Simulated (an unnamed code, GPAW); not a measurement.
## How MgNiTe2 (model structure) absorbs and reflects light

Aim: the dielectric function of MgNiTe2 (model structure), and the optical constants that follow from it. The structure is a model built here, which may or may not match a known phase. It was built so: 1 of the 2 Ni atoms of the cell replaced by Mg in the P6_3/mmc structure of NiTe. The cell is first relaxed with the unnamed code.

Calculated with GPAW 26.7.0; DFT, PBE, plane-wave PAW (GPAW data sets), scalar-relativistic, RPA, optical limit.

Report form: the programs' logs are mostly left out.

## (1) The structure

The structure is trigonal, space group P-3m1 (No. 164). The conventional cell has a = 4.073 Å, b = 4.073 Å, c = 5.510 Å, α = 90.00°, β = 90.00°, γ = 120.00°. Nearest to Te lie 3 Mg at 2.73 Å and 3 Ni at 2.73 Å. Nearest to Ni lie 6 Te at 2.73 Å and 2 Mg at 2.76 Å. Nearest to Mg lie 6 Te at 2.73 Å and 2 Ni at 2.76 Å. 1 of the 2 Ni atoms of the cell replaced by Mg in the P6_3/mmc structure of NiTe. Farther neighbours and most contacts between anions are not listed.

## (2) Relaxation

Spectra hang on bond lengths, so the cell is first brought to its minimum.

This step: DFT, PBE, plane-wave PAW, default files, scalar-relativistic, relaxation (unnamed code).

File input.yaml:

```yaml
crystal:
  lattice:
    - [4.0725383614, 0.0, 0.0]
    - [-2.0362691807, 3.5269216788, 0.0]
    - [0.0, 0.0, 5.51032863]
  atoms:
    - { symbol: Te, position: [0.6666666667, 0.3333333333, 0.75] }
    - { symbol: Te, position: [0.3333333333, 0.6666666667, 0.25] }
    - { symbol: Ni, position: [0.0, 0.0, 0.0], spin: 1.0 }
    - { symbol: Mg, position: [0.0, 0.0, 0.5] }
magnetization:
  spin_polarized: true
kpoints:
  mp_grid: { grid: [6, 6, 4] }
scf:
  occupations: { method: fermi_dirac, width: 0.05 }
hamiltonian:
  xc: pbe
output:
  forces: true
  stress: true
  write_density: true
  write_potential: true
  elf: true
  volumetric_format: npy
relax:
  f_tol: 0.02
  max_steps: 50
  cell: {}
```

Launch:

```bash
$ dft run input.yaml --threads 1 --pin off --max-ram 4096MiB --backend cpu --events-out ev --progress --plain --runs-dir out
```

The job ended after 80 s (1 thread of Intel Xeon 6975P-C (Granite Rapids), shared host; peak memory 0.53 GiB).

Step by step:

| step | energy less that of the first step (eV) | largest force component (eV/Å) | pressure (GPa) | volume (Å³) |
| --- | --- | --- | --- | --- |
| 1 | 0.0000 | 1.5417 | 10.63 | 79.15 |
| 2 | -0.4942 | 0.3166 | 2.27 | 87.36 |
| 3 | -0.5336 | 0.2138 | -1.56 | 92.18 |
| 4 | -0.5547 | 0.0563 | -0.48 | 90.71 |
| 5 | -0.5668 | 0.0535 | 0.25 | 89.80 |
| 6 | -0.5697 | 0.0043 | 0.06 | 89.95 |
| 7 | -0.5698 | 0.0006 | 0.00 | 90.04 |
| 8* | -0.5756 | 0.0001 | 0.13 | 90.04 |
| 9 | -0.5763 | 0.0191 | -0.02 | 90.32 |
| 10 | -0.5764 | 0.0028 | 0.00 | 90.27 |
| 11* | -0.5764 | 0.0028 | 0.00 | 90.27 |

Relaxation steps marked * repeat the geometry before them on a plane-wave basis chosen anew for their cell, so energy and pressure can jump there.

Forces are held to the 12 operations that the run works with; a distortion that breaks them can't arise in this run.

| cell as run | before | after | change |
| --- | --- | --- | --- |
| a (Å) | 4.073 | 4.092 | +0.5 % |
| b (Å) | 4.073 | 4.092 | +0.5 % |
| c (Å) | 5.510 | 6.224 | +13.0 % |
| volume (Å³/atom) | 19.79 | 22.57 | +14.1 % |

The atoms that moved most (Å, as changes of fractional coordinates times the final cell):

| atom | dx | dy | dz | length |
| --- | --- | --- | --- | --- |
| Te1 | 0.000 | 0.000 | 0.216 | 0.216 |
| Te2 | 0.000 | 0.000 | -0.216 | 0.216 |

Final coordinates:

```xyz
4
Lattice="4.0923 0.0000 0.0000 -2.0462 3.5441 0.0000 0.0000 0.0000 6.2239" Properties=species:S:1:pos:R:3 pbc="T T T"
Te    2.0462    1.1814    4.8842
Te    0.0000    2.3627    1.3397
Ni    0.0000    0.0000    0.0000
Mg    0.0000    0.0000    3.1120
```

The relaxation ends with a largest force component of 0.0028 eV/Å and a pressure of 0.00 GPa. The starting moments have collapsed: the run ends non-magnetic.

## (3) Ground state

First the ground state: is it a metal or has it a gap?

This step: DFT, PBE, plane-wave PAW (GPAW data sets), scalar-relativistic, ground state (GPAW 26.7.0).

File gs.py:

```python
from ase import Atoms
from ase.dft.bandgap import bandgap
from gpaw import GPAW, PW, FermiDirac

atoms = Atoms(['Te', 'Te', 'Ni', 'Mg'],
              cell=[[4.092342286398, 0.000000000000, 0.000000000000],
                    [-2.046171143199, 3.544072381002, 0.000000000000],
                    [0.000000000000, 0.000000000000, 6.223930602100]],
              scaled_positions=[[0.666666666667, 0.333333333333, 0.784750408300],
                                [0.333333333333, 0.666666666667, 0.215249591700],
                                [0.000000000000, 0.000000000000, 1.000000000000],
                                [0.000000000000, 0.000000000000, 0.500000000000]],
              pbc=[True, True, True])
atoms.set_initial_magnetic_moments([0.0, 0.0, 1.0, 0.0])
atoms.calc = GPAW(mode=PW(500), xc='PBE', kpts={'size': (6, 6, 4), 'gamma': True},
                  occupations=FermiDirac(0.05), maxiter=150, txt='gs.txt')
print('energy (eV)', atoms.get_potential_energy())
print('Fermi level (eV)', atoms.calc.get_fermi_level())
print('valence electrons', atoms.calc.get_number_of_electrons())
print('gap (eV)', bandgap(atoms.calc, output=None)[0])
print('direct gap (eV)', bandgap(atoms.calc, direct=True, output=None)[0])
print('moments', atoms.get_magnetic_moments().round(3).tolist())
atoms.calc.write('gs.gpw')
```

Launch:

```bash
$ OMP_NUM_THREADS=1 python gs.py
```

Read-outs, printed or worked out from the files:

| Property | Result |
| --- | --- |
| energy | -16.63 eV |
| Fermi energy | 6.826 eV |
| electrons | 38 |

There are states at the Fermi level within the smearing, so the occupations stay smeared and the carriers get a Drude term.

## (4) Bands for the response

The response needs many more empty bands than the density does.

This step: DFT, PBE, plane-wave PAW (GPAW data sets), scalar-relativistic, bands at fixed density (GPAW 26.7.0).

File nscf.py:

```python
from ase.dft.bandgap import bandgap
from gpaw import GPAW, FermiDirac

calc = GPAW('gs.gpw').fixed_density(kpts={'size': (12, 12, 6), 'gamma': True}, nbands=68, convergence={'bands': 62},
                                    occupations=FermiDirac(0.05), txt='nscf.txt')
print('gap (eV)', bandgap(calc, output=None)[0])
print('direct gap (eV)', bandgap(calc, direct=True, output=None)[0])
print('top band over the Fermi level (eV)', min(calc.get_eigenvalues(kpt=k)[61] for k in range(len(calc.get_ibz_k_points()))) - calc.get_fermi_level())
calc.write('full.gpw', mode='all')
```

Launch:

```bash
$ OMP_NUM_THREADS=1 python nscf.py
```

## (5) Dielectric function, RPA

Transitions between filled and empty bands, summed over the zone, give the optical response, so mesh, band count and broadening shape it.

The induced potential is part of this response.

This step: DFT, PBE, plane-wave PAW (GPAW data sets), scalar-relativistic, RPA, optical limit (GPAW 26.7.0).

File df.py:

```python
from gpaw.response.df import DielectricFunction

df = DielectricFunction('full.gpw', frequencies={'type': 'nonlinear', 'domega0': 0.03, 'omega2': 8},
                        ecut=80,
                        eta=0.1,
                        nbands=62,
                        rate=0.1,
                        txt='df.txt')
for direction in ['x', 'z']:
    df.get_dielectric_function(xc='RPA', direction=direction, filename=f'df_{direction}.csv')
```

Launch:

```bash
$ OMP_NUM_THREADS=1 python df.py
```

Numbers from this step:

* centre of weight of the strongest loss peak in the window: 17.00 eV

Some rows of df_x.csv (energy; Re and Im without local fields; Re and Im with them):

```text
0.000000, 1080.004599, -0.000000, 1076.886904, -0.000000
0.555532, -15.521817, 78.587127, -16.091592, 76.037762
1.143969, -8.922612, 19.739955, -9.044611, 18.948720
1.768324, -1.619653, 12.382075, -2.139289, 11.975279
2.431988, 1.549237, 6.270521, 0.941424, 5.899789
3.138794, 4.452670, 7.262495, 3.632425, 6.671949
3.893091, 3.989403, 8.506689, 3.176275, 7.549638
4.699832, -0.052852, 9.484099, -0.097444, 8.575325
5.564682, 0.277407, 9.412542, 0.527914, 7.830727
6.494155, -2.578133, 7.319740, -1.704019, 6.428494
7.495775, -2.587047, 4.412014, -2.014711, 3.901114
8.578281, -2.646482, 2.583505, -2.144501, 2.662008
9.751884, -1.792235, 1.774875, -1.452479, 1.810205
11.028587, -1.041466, 1.226250, -0.853813, 1.149208
12.422601, -0.837081, 0.799480, -0.622096, 0.932902
13.950874, -0.437384, 0.596959, -0.340007, 0.659868
15.633783, -0.150345, 0.408182, -0.064518, 0.429111
17.496047, 0.067999, 0.270150, 0.140170, 0.306658
19.567954, 0.242639, 0.209482, 0.308173, 0.251280
21.887015, 0.387969, 0.155859, 0.436531, 0.200683
24.500258, 0.495322, 0.121291, 0.543647, 0.175218
```

The Im ε has structure finer than the step of the table below, so its rows give means over 1 eV, whole bins alone (the curve runs from 0.305 to 25.9 eV). Peaks (eV: height): E ∥ z 1.8: 12.5, 5.0: 9.02.

Sum at mesh points, not converged in k. Table of Im ε by photon energy; means over each step:

| photon energy (eV) | E ∥ x | E ∥ z |
| --- | --- | --- |
| 1 | 32.2 | 23.9 |
| 2 | 9.02 | 9.53 |
| 3 | 6.73 | 6.33 |
| 4 | 8.12 | 6.37 |
| 5 | 7.59 | 7.74 |
| 6 | 7.04 | 5.94 |
| 7 | 5.12 | 4.79 |
| 8 | 3.56 | 3.35 |
| 9 | 2.32 | 2.22 |
| 10 | 1.63 | 1.45 |
| 11 | 1.15 | 1.00 |
| 12 | 1.03 | 0.895 |
| 13 | 0.833 | 0.796 |
| 14 | 0.643 | 0.649 |
| 15 | 0.472 | 0.521 |
| 16 | 0.412 | 0.422 |
| 17 | 0.347 | 0.384 |
| 18 | 0.290 | 0.351 |
| 19 | 0.294 | 0.366 |
| 20 | 0.243 | 0.368 |
| 21 | 0.226 | 0.329 |
| 22 | 0.194 | 0.281 |
| 23 | 0.186 | 0.252 |
| 24 | 0.182 | 0.232 |
| 25 | 0.172 | 0.191 |

Values under 1 per cm are given as 1; sum at mesh points, not converged in k. Table of absorption coefficient by photon energy:

| photon energy (eV) | E ∥ x (1/cm) | E ∥ z (1/cm) |
| --- | --- | --- |
| 1.01 | 4.4e5 | 5.0e5 |
| 1.99 | 4.8e5 | 5.5e5 |
| 3.02 | 4.3e5 | 5.2e5 |
| 3.98 | 6.3e5 | 6.1e5 |
| 4.98 | 9.4e5 | 9.8e5 |
| 6.02 | 1.2e6 | 1.1e6 |
| 6.99 | 1.4e6 | 1.3e6 |
| 8.03 | 1.4e6 | 1.4e6 |
| 9.02 | 1.4e6 | 1.4e6 |
| 10.03 | 1.4e6 | 1.3e6 |
| 11.03 | 1.2e6 | 1.2e6 |
| 12.02 | 1.2e6 | 1.0e6 |
| 13.00 | 1.1e6 | 1.0e6 |
| 14.04 | 1.1e6 | 8.7e5 |
| 14.96 | 8.9e5 | 8.3e5 |
| 16.03 | 7.4e5 | 7.0e5 |
| 16.96 | 6.5e5 | 5.9e5 |
| 18.05 | 4.6e5 | 5.2e5 |
| 18.97 | 5.0e5 | 4.9e5 |
| 20.06 | 4.0e5 | 5.3e5 |
| 20.95 | 3.8e5 | 5.1e5 |
| 22.02 | 3.2e5 | 4.6e5 |
| 23.01 | 3.0e5 | 4.3e5 |
| 24.04 | 2.9e5 | 4.1e5 |
| 24.97 | 3.1e5 | 3.4e5 |

Sum at mesh points, not converged in k. Im ε, E ∥ x against photon energy; read off at these points:

| photon energy (eV) | without local fields | with local fields |
| --- | --- | --- |
| 0.5 | 90.5 | 87.5 |
| 1.0 | 21.7 | 20.9 |
| 1.5 | 11.8 | 11.6 |
| 2.0 | 9.50 | 9.13 |
| 2.5 | 5.91 | 5.57 |
| 3.0 | 7.00 | 6.53 |
| 3.5 | 8.45 | 7.76 |
| 4.0 | 8.63 | 7.58 |
| 4.5 | 10.4 | 9.18 |
| 5.0 | 8.06 | 7.06 |
| 5.5 | 9.18 | 7.59 |
| 6.0 | 7.70 | 6.52 |
| 6.5 | 7.31 | 6.42 |
| 7.0 | 5.79 | 5.27 |
| 7.5 | 4.41 | 3.90 |
| 8.0 | 3.94 | 3.70 |
| 8.5 | 2.67 | 2.77 |
| 9.0 | 2.40 | 2.40 |
| 9.5 | 1.80 | 1.88 |
| 10.0 | 1.59 | 1.65 |
| 10.5 | 1.34 | 1.37 |
| 11.0 | 1.20 | 1.13 |
| 11.5 | 1.13 | 1.05 |
| 12.0 | 0.974 | 1.08 |
| 12.5 | 0.781 | 0.909 |
| 13.0 | 0.712 | 0.817 |
| 13.5 | 0.623 | 0.760 |
| 14.0 | 0.600 | 0.669 |
| 14.5 | 0.461 | 0.519 |
| 15.0 | 0.435 | 0.484 |
| 15.5 | 0.411 | 0.436 |
| 16.0 | 0.377 | 0.403 |
| 16.5 | 0.351 | 0.392 |
| 17.0 | 0.311 | 0.344 |
| 17.5 | 0.270 | 0.307 |
| 18.0 | 0.261 | 0.272 |
| 18.5 | 0.297 | 0.326 |
| 19.0 | 0.226 | 0.288 |
| 19.5 | 0.211 | 0.254 |
| 20.0 | 0.199 | 0.243 |
| 20.5 | 0.186 | 0.231 |
| 21.0 | 0.180 | 0.231 |
| 21.5 | 0.160 | 0.206 |
| 22.0 | 0.151 | 0.196 |
| 22.5 | 0.152 | 0.185 |
| 23.0 | 0.147 | 0.187 |
| 23.5 | 0.145 | 0.189 |
| 24.0 | 0.125 | 0.179 |
| 24.5 | 0.121 | 0.175 |
| 25.0 | 0.110 | 0.180 |
| 25.5 | 0.0959 | 0.155 |

Sum at mesh points, not converged in k. Table of loss function −Im 1/ε at q → 0 by energy loss; read off at these points:

| energy loss (eV) | E ∥ x | E ∥ z |
| --- | --- | --- |
| 0.50 | 0.0114 | 0.00567 |
| 1.00 | 0.0332 | 0.0199 |
| 1.50 | 0.0794 | 0.0771 |
| 2.00 | 0.106 | 0.0866 |
| 2.50 | 0.165 | 0.138 |
| 3.00 | 0.123 | 0.168 |
| 3.50 | 0.110 | 0.167 |
| 4.00 | 0.109 | 0.133 |
| 4.50 | 0.105 | 0.136 |
| 5.00 | 0.142 | 0.109 |
| 5.50 | 0.130 | 0.146 |
| 6.00 | 0.152 | 0.169 |
| 6.50 | 0.145 | 0.165 |
| 7.00 | 0.159 | 0.184 |
| 7.50 | 0.202 | 0.201 |
| 8.00 | 0.206 | 0.218 |
| 8.50 | 0.219 | 0.257 |
| 9.00 | 0.273 | 0.275 |
| 9.50 | 0.299 | 0.315 |
| 10.00 | 0.345 | 0.390 |
| 10.50 | 0.402 | 0.456 |
| 11.00 | 0.557 | 0.589 |
| 11.50 | 0.626 | 0.774 |
| 12.00 | 0.665 | 0.875 |
| 12.50 | 0.757 | 0.971 |
| 13.00 | 0.897 | 1.04 |
| 13.50 | 0.936 | 1.23 |
| 14.00 | 1.19 | 1.55 |
| 14.50 | 1.42 | 1.50 |
| 15.00 | 1.84 | 1.86 |
| 15.50 | 2.20 | 2.12 |
| 16.00 | 2.47 | 2.25 |
| 16.23 | 2.48 | 2.37 |
| 16.50 | 2.53 | 2.19 |
| 17.00 | 2.78 | 2.10 |
| 17.07 | 2.80 | 2.07 |
| 17.50 | 2.70 | 1.81 |
| 18.00 | 2.24 | 1.77 |
| 18.50 | 1.74 | 1.43 |
| 18.85 | 2.02 | 1.29 |
| 19.00 | 2.00 | 1.22 |
| 19.50 | 1.64 | 1.32 |
| 20.00 | 1.42 | 1.25 |
| 20.50 | 1.20 | 1.23 |
| 21.00 | 1.12 | 1.31 |
| 21.50 | 0.972 | 1.17 |
| 22.00 | 0.845 | 1.07 |
| 22.50 | 0.708 | 0.973 |
| 23.00 | 0.666 | 0.940 |
| 23.50 | 0.621 | 0.803 |
| 24.00 | 0.598 | 0.797 |
| 24.50 | 0.537 | 0.746 |
| 25.00 | 0.552 | 0.660 |
| 25.50 | 0.462 | 0.554 |

Sum at mesh points, not converged in k. The reflectivity at normal incidence by photon energy; read off at these points:

| photon energy (eV) | E ∥ x (%) | E ∥ z (%) |
| --- | --- | --- |
| 1.0 | 69.3 | 81.5 |
| 2.0 | 45.3 | 53.0 |
| 3.0 | 28.7 | 33.6 |
| 4.0 | 31.5 | 29.7 |
| 4.7 | 39.9 | 31.5 |
| 5.0 | 35.7 | 37.8 |
| 6.0 | 37.5 | 36.7 |
| 7.0 | 44.0 | 41.7 |
| 8.0 | 43.1 | 42.5 |
| 8.5 | 47.3 | 44.0 |
| 9.0 | 43.4 | 44.4 |
| 10.0 | 44.4 | 42.3 |
| 10.3 | 45.5 | 47.5 |
| 11.0 | 39.3 | 40.6 |
| 12.0 | 35.1 | 32.0 |
| 13.0 | 34.1 | 27.4 |
| 14.0 | 31.9 | 23.1 |
| 15.0 | 29.1 | 22.3 |
| 16.0 | 23.4 | 17.7 |
| 17.0 | 18.8 | 12.3 |
| 18.0 | 11.8 | 9.29 |
| 19.0 | 10.4 | 5.63 |
| 20.0 | 7.19 | 5.86 |
| 21.0 | 5.60 | 6.21 |
| 22.0 | 4.37 | 4.85 |
| 23.0 | 3.30 | 4.22 |
| 24.0 | 2.94 | 3.51 |
| 25.0 | 2.59 | 3.15 |

From ε follow the optical constants at some laser and lamp lines:

| wavelength (nm) | n x | k x | R (%) x | 1/α x | n z | k z | R (%) z | 1/α z |
| --- | --- | --- | --- | --- | --- | --- | --- | --- |
| 1064 | 2.40 | 3.833 | 63.5 | 22 nm | 1.52 | 3.904 | 71.9 | 22 nm |
| 532 | 1.85 | 1.705 | 32.9 | 25 nm | 1.84 | 2.117 | 41.4 | 20 nm |
| 450 | 2.31 | 1.476 | 29.7 | 24 nm | 1.81 | 1.947 | 38.1 | 18 nm |
| 405 | 2.32 | 1.411 | 28.7 | 23 nm | 1.71 | 1.640 | 31.8 | 20 nm |
| 365 | 2.48 | 1.570 | 31.9 | 19 nm | 1.90 | 1.518 | 29.1 | 19 nm |
| 308 | 2.45 | 1.560 | 31.6 | 16 nm | 2.17 | 1.519 | 29.7 | 16 nm |
| 193 | 1.62 | 2.052 | 41.5 | 7.5 nm | 1.55 | 1.894 | 38.5 | 8.1 nm |

In reflection the computed colour is faintly orange: x = 0.349, y = 0.345, luminous reflectivity 41 %.

## (6) Summary of results

| Item | Value |
| --- | --- |
| centre of weight of the strongest loss peak in the window, first axis | 17.0 eV |

At this level (PBE, RPA) MgNiTe2 is a metal. The mesh is too coarse to trust the carriers' weight, the reflectivity or the colour to better than tens of per cent. The cell grew by 14.1 % in volume. In reflection the computed colour is faintly orange: x = 0.349, y = 0.345, luminous reflectivity 41 %. The carriers' damping of 0.1 eV is typed, not computed; it shapes the response at the lowest energies. Spin-orbit coupling is left out although heavy atoms are present. The magnetic state comes from one start and need not be the lowest. The curves end at 26 eV, about where the summed bands run out. The cell grew by 14 % in the relaxation, which can come from the guessed start or, where layers or molecules are weakly bound, from the missing dispersion term; a larger cell lowers ε. In this version of GPAW the matrix elements of the optical limit are incomplete, which can lower ε − 1 by up to a tenth where first-row anions or d states rule, and shift it by more in d metals. GPAW's carrier term has the form −ωp²/(ω + i·rate)², which damps like twice the rate and fails at low energy, so the curves leave the lowest energies out. The sum runs over mesh points 0.17 Å⁻¹ apart with no interpolation, so peaks are partly noise of the mesh, and the Drude plasma energy, a sum over the Fermi surface, isn't converged.

[Machine, clock and banner lines and Python warnings are left out of the logs.]

[Logs are printed without paths, hosts, clocks, repeated set-up lines and the standing remarks that a program may print on its own settings, such as how far it seeks lower states.]

[Hosts, paths, dates, database ids (printed as entryN), source tags and the programs' standing remarks are cut or masked in the printed files.]
